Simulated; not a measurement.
# The vacancy V_O in SrO (Fm-3m) at charge +1, part 2 of 2

One charge state (+1) of a vacancy in SrO (Fm-3m), run in a cell of 54 host atoms with 1 O taken out.

Plane-wave PAW DFT, r2SCAN; relaxation and single points of a defect supercell at fixed charge in a uniform background.

So far: The structure; Relaxing the atoms, r2SCAN.

## (3) Levels and charges at this geometry

Level of this step: plane-wave PAW DFT, r2SCAN; single point of a charged defect supercell on the structure relaxed with r2SCAN; PAW set soft_1.

Defect states can disperse in a cell of this size, so the energy is taken again at a 2×2×2 shifted mesh, on the relaxed structure. This run also reports how far each state near the gap is spread, and the spin density at the nuclei.

The sampling is now a 2×2×2 shifted mesh.

The input, qp1_M1.point/input.yaml:

```yaml
crystal:
  checkpoint: "../qp1_M1.relax.run"
  host: checkpoint
total_charge: 1
basis:
  ecutwfc: 500
  xc_grid: 2
hamiltonian:
  xc: r2scan
  pseudopotentials: { kind: paw, paw: { folder: soft_1 } }
kpoints:
  mp_grid: { grid: [2, 2, 2], shift: [0.5, 0.5, 0.5] }
magnetization:
  spin_polarized: true
  initial_magnetization: 1
  spin_locking: { lock_magnetization: hard }
scf:
  occupations: { method: fermi_dirac, width: 0.01 }
  max_iter: 60
output:
  forces: true
  eigenvalues: true
  charged_corrections:
    epsilon: 3.86
    static_epsilon: 21.43
    defect_position: [0.666667, 0.666667, 0.333333]
  eigenstates: { localisation: true }
  populations: true
  efg: {}
checkpoint:
  read: "../qp1_M1.relax.run"
  write: "../qp1_M1.point.run"
  compress: false
  write_wavefunctions: false
  write_every: 100000
```

Command:

```console
dft run input.yaml --threads 4 --pin off --max-ram 15073MiB --backend cpu --events-out ev --progress --plain --runs-dir out
```

Numbers of over 12 decimals in the logs are rounded to 6 here.

The log of the run:

```text
[...]
crystal.checkpoint: the structure is that of <dir>, a `relax` run, at its step 5: its result, under r2scan at a charge of 1 e; 53 atoms read, 0 with a starting moment; crystal.structure_sha256 for this input is
Sr: output.efg is read without spin–orbit coupling, which moves field gradients at and beside such atoms by some per cent and up to a factor of two; PAW files take it under magnetization.noncollinear and magnetization.spin_orbit
[...]
Crystal: 53 atoms, lattice volume = 886.401 Å³
Basis set: ecut = 500 eV, 22419 PW (Γ), exchange–correlation on 160×160×160 points (8 copies of the dense FFT grid, shifted against one another)
Bands: 266, of which v1, the nominal top of the filled ones, is band 213 counted from 1 (212 counted from 0)
Symmetry: 1 space group operations
[...]
k-points: 4 of 8 (time reversal used)
[...]
Stability of the state it starts from, as read at its close in the collinear treatment: not read, because the mixer in use, unlike msr1, does not test its closes by its own steps (another_mixer); its run was given moments
Starting moments: Σ|m| = 1 μB on 53 of 53 sites; this step starts from the density that it was given
[...]
SCF iter   1: F=—  HF=-110868.708215 eV  |F-HF|=—  |Δ(HF+E_count)|=         —  Δρ=2.78e-4 (↑2.61e-4 ↓2.78e-4)  dr2=2.68e-3  dr2_τ=3.52e-5  dr2_m=3.37e-5  M=1.000 μB ∫|m|=1.036 μB  β_m=1.20  ethr=2.98e-7  ⟨swp⟩=11.5  Hψ=21410  notcnv=0  defer=62
eigensolver tolerance schedule calibrated: the retry pair's looser diagonalisation under-reported the residual by θ = 0.53 (0.13/decade); [...]
[...]
SCF iter   2: F=—  HF=-110868.707858 eV  |F-HF|=—  |Δ(HF+E_count)|=   3.57e-4  Δρ=1.11e-4 (↑1.08e-4 ↓1.11e-4)  dr2=4.74e-4  dr2_τ=8.83e-6  dr2_m=7.90e-7  M=1.000 μB ∫|m|=1.037 μB  β_m=1.20  ethr=2.98e-7  ⟨swp⟩=2.5  Hψ=3393  notcnv=0  defer=87  κ⁻¹=1.0e0(r=1)
[...]
SCF iter   8: F=-110868.709348 eV  HF=-110868.709348 eV  |F-HF|=5.97e-9  |Δ(HF+E_count)|=   1.73e-8  Δρ=8.49e-7 (↑8.46e-7 ↓8.49e-7)  dr2=1.70e-8  dr2_τ=3.05e-10  dr2_m=2.78e-10  M=1.000 μB ∫|m|=1.038 μB  ethr=6.56e-12  ⟨swp⟩=4.0  Hψ=6252  notcnv=0
SCF 1 converged in 8 iterations: F = -110868.709348 eV  dr2 = 1.70e-8
[...]
this state was not tested for a lower state beside it, because the mixer in use, unlike msr1, does not test its closes by its own steps (another_mixer; see scf.mixing.algorithm and scf.lower_state_search)
SCF converged after 8 iterations
Magnetization: 1.0000 μB (213.0000 up, 212.0000 down)
Absolute magnetization: 1.0362 μB (∫|ρ↑−ρ↓|, with the PAW one-centre terms)
[...]
Per-site moments (μB) at R_I (Å): [(9.942742050453302e-5, 1.046245), (0.00662992, 1.005684), (9.939785246546512e-5, 1.046223), [... 50 left out ...]
Free energy (F): -110868.709348 eV
[...]
Internal energy: -110868.709348 eV  (E = F + TS)
E sigma→0 (E₀):  -110868.709348 eV
Fermi energy:    10.682117 (↑ 10.924849, ↓ 9.691071) eV
[...]
--- Forces (eV/Å), atoms counted from 1 ---
  atom   1  Sr     0.00273055     0.00239878    -0.00188657
  atom   2  O      0.00598652     0.00506889     0.01234366
  [... 19 atoms left out ...]
  atom  22  O      0.00340750    -0.00302456    -0.00015193
  [... 4 atoms left out ...]
  atom  27  Sr     0.00643712     0.00575218     0.02465526
  [... 3 atoms left out ...]
  atom  31  Sr     0.00683993     0.02428131     0.00501811
  [... 1 atom left out ...]
  atom  33  Sr    -0.02453708    -0.00676534    -0.00687765
  atom  34  O      0.00146344    -0.00485819    -0.00505663
  [... 3 atoms left out ...]
  atom  38  O      0.00037022    -0.00277410     0.00281110
  [... 1 atom left out ...]
  atom  40  O      0.00525432    -0.00096859     0.00508757
  [... 2 atoms left out ...]
  atom  43  Sr     0.02421933     0.00585519     0.00620644
  [... 1 atom left out ...]
  atom  45  Sr    -0.00646664    -0.02462037    -0.00609953
  [... 3 atoms left out ...]
  atom  49  Sr    -0.00662866    -0.00654433    -0.02457729
  [... 4 atoms left out ...]
  max |Σ_I F_I| component: 1.21e-2 eV/Å
--- PAW observables at the nuclei: V_zz in 10²¹ V/m², potentials from the cell's mean, atoms counted from 1 ---
  [... 42 lines on atoms farther from the defect left out ...]
  atom  22  O  V_zz =    +0.419825   η = 0.2167   by run symmetry: allowed
            electrostatic potential = -626.525340 V   contact ρ = 2155.684954 e/Å³   contact ρ_s (e/Å³): all electrons +0.020937, valence +0.025435
  [... 8 lines on atoms farther from the defect left out ...]
  atom  27  Sr V_zz =    +7.979321   η = 0.0020   by run symmetry: allowed
[...]
atom  31  Sr V_zz =    +7.981332   η = 0.0019   by run symmetry: allowed
[...]
atom  33  Sr V_zz =    +7.980808   η = 0.0016   by run symmetry: allowed
[...]
atom  34  O  V_zz =    +0.410621   η = 0.1721   by run symmetry: allowed
[...]
atom  38  O  V_zz =    +0.420109   η = 0.2214   by run symmetry: allowed
[...]
atom  40  O  V_zz =    +0.410243   η = 0.1706   by run symmetry: allowed
[...]
atom  43  Sr V_zz =    +7.984942   η = 0.0015   by run symmetry: allowed
[...]
atom  45  Sr V_zz =    +7.986016   η = 0.0020   by run symmetry: allowed
[...]
atom  49  Sr V_zz =    +7.984764   η = 0.0020   by run symmetry: allowed
[...]
--- Charged-cell corrections in eV (Makov–Payne, q = +1.000 e, ε = 3.860 of the electrons, 21.430 with the ions) ---
[...]
E_corr1          = +0.560829  (monopole, q²α_M/2εL)
  F Makov-Payne    = n/a  (the rows are of the electrons' constant alone; dft place-levels tells what screens the charge)
[...]
--- Band table (eV; the first three rows and the last of 8) ---
[...]
[... further k-points left out ...]
--- Löwdin populations: 53 sites ---
  site symbol       q [e]    m [muB]
     0     Sr      8.3256     0.0006
     1      O      7.3754     0.0078
  [... 19 atoms left out ...]
    21      O      7.3809     0.0056
  [... 4 atoms left out ...]
    26     Sr      8.3848     0.0842
  [... 3 atoms left out ...]
    30     Sr      8.3848     0.0842
  [... 1 atom left out ...]
    32     Sr      8.3848     0.0842
    33      O      7.3810     0.0055
  [... 3 atoms left out ...]
    37      O      7.3809     0.0056
  [... 1 atom left out ...]
    39      O      7.3810     0.0055
  [... 2 atoms left out ...]
    42     Sr      8.3848     0.0842
  [... 1 atom left out ...]
    44     Sr      8.3848     0.0842
  [... 3 atoms left out ...]
    48     Sr      8.3848     0.0842
  [... 4 atoms left out ...]
  spilling = 0.018767 (of n_electrons = 425.000000)
```

It took 4 min on 4 threads of Arm Neoverse V2, shared host; peak memory 6 GiB; 15 min of CPU time.

Under r2SCAN at a 2×2×2 shifted mesh the largest force component on this structure is 0.02 eV/Å.

From eigenstates.tsv, first k-point; energies on the run's zero. The participation number counts the atoms that a state is spread over, of 53; bands count from 0.

| spin | band | energy (eV) | occupation | participation | largest share on | share |
| --- | --- | --- | --- | --- | --- | --- |
| down | 206 | 7.810 | 1.00 | 21.6 | O26 | 0.07 |
| down | 207 | 7.834 | 1.00 | 19.7 | O26 | 0.09 |
| down | 208 | 7.834 | 1.00 | 19.7 | O44 | 0.09 |
| down | 209 | 7.842 | 1.00 | 19.0 | O4 | 0.08 |
| down | 210 | 7.899 | 1.00 | 20.1 | O28 | 0.07 |
| down | 211 | 7.899 | 1.00 | 20.1 | O42 | 0.07 |
| down | 212 | 11.474 | 0.00 | 9.5 | Sr27 | 0.13 |
| down | 213 | 12.233 | 0.00 | 48.5 | Sr47 | 0.03 |
| down | 214 | 12.233 | 0.00 | 48.5 | Sr9 | 0.03 |
| down | 215 | 12.246 | 0.00 | 47.4 | Sr5 | 0.03 |
| down | 216 | 12.731 | 0.00 | 47.9 | Sr21 | 0.03 |
| up | 207 | 7.831 | 1.00 | 19.4 | O26 | 0.09 |
| up | 208 | 7.831 | 1.00 | 19.4 | O44 | 0.09 |
| up | 209 | 7.840 | 1.00 | 18.8 | O4 | 0.08 |
| up | 210 | 7.897 | 1.00 | 19.9 | O28 | 0.07 |
| up | 211 | 7.897 | 1.00 | 19.9 | O42 | 0.07 |
| up | 212 | 9.830 | 1.00 | 8.7 | Sr27 | 0.14 |
| up | 213 | 12.226 | 0.00 | 46.1 | Sr5 | 0.03 |
| up | 214 | 12.226 | 0.00 | 48.3 | Sr27 | 0.03 |
| up | 215 | 12.226 | 0.00 | 48.3 | Sr33 | 0.03 |
| up | 216 | 12.718 | 0.00 | 47.5 | Sr33 | 0.03 |
| up | 217 | 12.718 | 0.00 | 47.5 | Sr31 | 0.03 |

Under r2SCAN at the first k-point of a 2×2×2 shifted mesh, the highest filled state is spin up, spread over 9 of 53 atoms, and the lowest empty one, 1.64 eV above it, is spin down, spread over 10 of 53 atoms.

Valence electrons by atom (Löwdin), nearest atoms first, with the excess over far atoms of the same element, which can also hold differences between inequivalent host sites (the log counts sites from 0):

| atom | distance from the centre (Å) | electrons | excess |
| --- | --- | --- | --- |
| Sr31 | 2.63 | 8.385 | 0.059 |
| Sr33 | 2.63 | 8.385 | 0.059 |
| Sr49 | 2.64 | 8.385 | 0.059 |
| Sr27 | 2.64 | 8.385 | 0.059 |
| Sr43 | 2.65 | 8.385 | 0.059 |
| Sr45 | 2.65 | 8.385 | 0.059 |
| O22 | 3.55 | 7.381 | 0.004 |
| O38 | 3.56 | 7.381 | 0.004 |

The atoms' spheres hold 0.19 of the 1 μB, none over 0.02 μB.

Contact couplings A = (2/3) μ0 ge μB gN μN ρs / (2S h), for each element's most abundant magnetic isotope:

| atom | isotope | distance from the centre (Å) | contact spin density (e/Å³) | A (MHz) |
| --- | --- | --- | --- | --- |
| Sr31 | 87Sr | 2.63 | 1.60 | -46.0 |
| Sr27 | 87Sr | 2.64 | 1.60 | -46.0 |
| Sr33 | 87Sr | 2.63 | 1.60 | -46.0 |
| Sr43 | 87Sr | 2.65 | 1.60 | -46.0 |
| Sr49 | 87Sr | 2.64 | 1.60 | -46.0 |
| Sr45 | 87Sr | 2.65 | 1.60 | -46.0 |
| O24 | 17O | 5.07 | 0.0540 | -4.9 |
| O8 | 17O | 5.09 | 0.0540 | -4.9 |
| O20 | 17O | 5.07 | 0.0540 | -4.9 |
| O30 | 17O | 5.08 | 0.0540 | -4.8 |

From the caveats of place-levels on the r2SCAN run of this state at a 2×2×2 shifted mesh, each cut to its opening words:

- charge +1 (1 μB): its alignment with the host at atomic sites is doubtful: the cell is too small to show whether the defect's potential has decayed: take a larger one
- charge +1 (1 μB): flagged: stability check not made

## (4) What came out

| Quantity | Value |
| --- | --- |
| charge | +1 |
| total moment | 1.00 μB, locked in the input |
| energy gained in the first finished relaxation of this state as set up | 0.82 eV, from the randomly displaced start |
| largest displacement from the ideal sites | 0.10 Å |
| atoms nearest to the centre | Sr 2.63, Sr 2.63, Sr 2.64, Sr 2.64, Sr 2.65, Sr 2.65 Å |
| correction by place-levels, image charge and alignment (r2SCAN) | 0.05 eV |
| highest filled state at the first k-point | spin up, spread over 9 of 53 atoms |
| lowest empty state at the first k-point | 1.64 eV above it, spin down, spread over 10 of 53 atoms |
| largest contact hyperfine coupling | -46 MHz (87Sr, Sr31) |

In words: At charge +1 the cell relaxes by 0.82 eV from its start (a figure that depends in part on that start) in its first finished relaxation; after the last one (r2SCAN) atoms stand up to 0.10 Å from the ideal sites; at the first k-point the highest filled state is spread over 9 of 53 atoms and the lowest empty one lies 1.64 eV above it. place-levels (r2SCAN) holds charge +1 at 1 μB, and puts (+2/+1) at 1.57 eV and (+1/0) at 3.38 eV above the valence top, with a gap of 3.78 eV. The energy fell by 0.821 eV from the randomly displaced start; against the sites as typed, Sr45 ends farthest off, by 0.10 Å, once the mean shift is taken out. Against a neutral run at the same places, place-levels reads the difference in charge as narrow (0.91 Å where it is widest against the cell, wide from 1.52 Å); the carrier so read can be that of either run. Limits: r2SCAN makes the gap too small and tends to spread out bound carriers.

[Logs are printed without paths, hosts, clocks, repeated set-up lines and the standing remarks that a program may print on its own settings, such as how far it seeks lower states.]

[Hosts, paths, dates, database ids (printed as entryN), source tags and the programs' standing remarks are cut or masked in the printed files.]

[A defect's name tells the site on which it was built; relaxed atoms can leave that site.]

[For some hosts the program warned that the k-mesh of the response run may be too coarse for force constants and the static dielectric constant; such warnings are not shown here.]
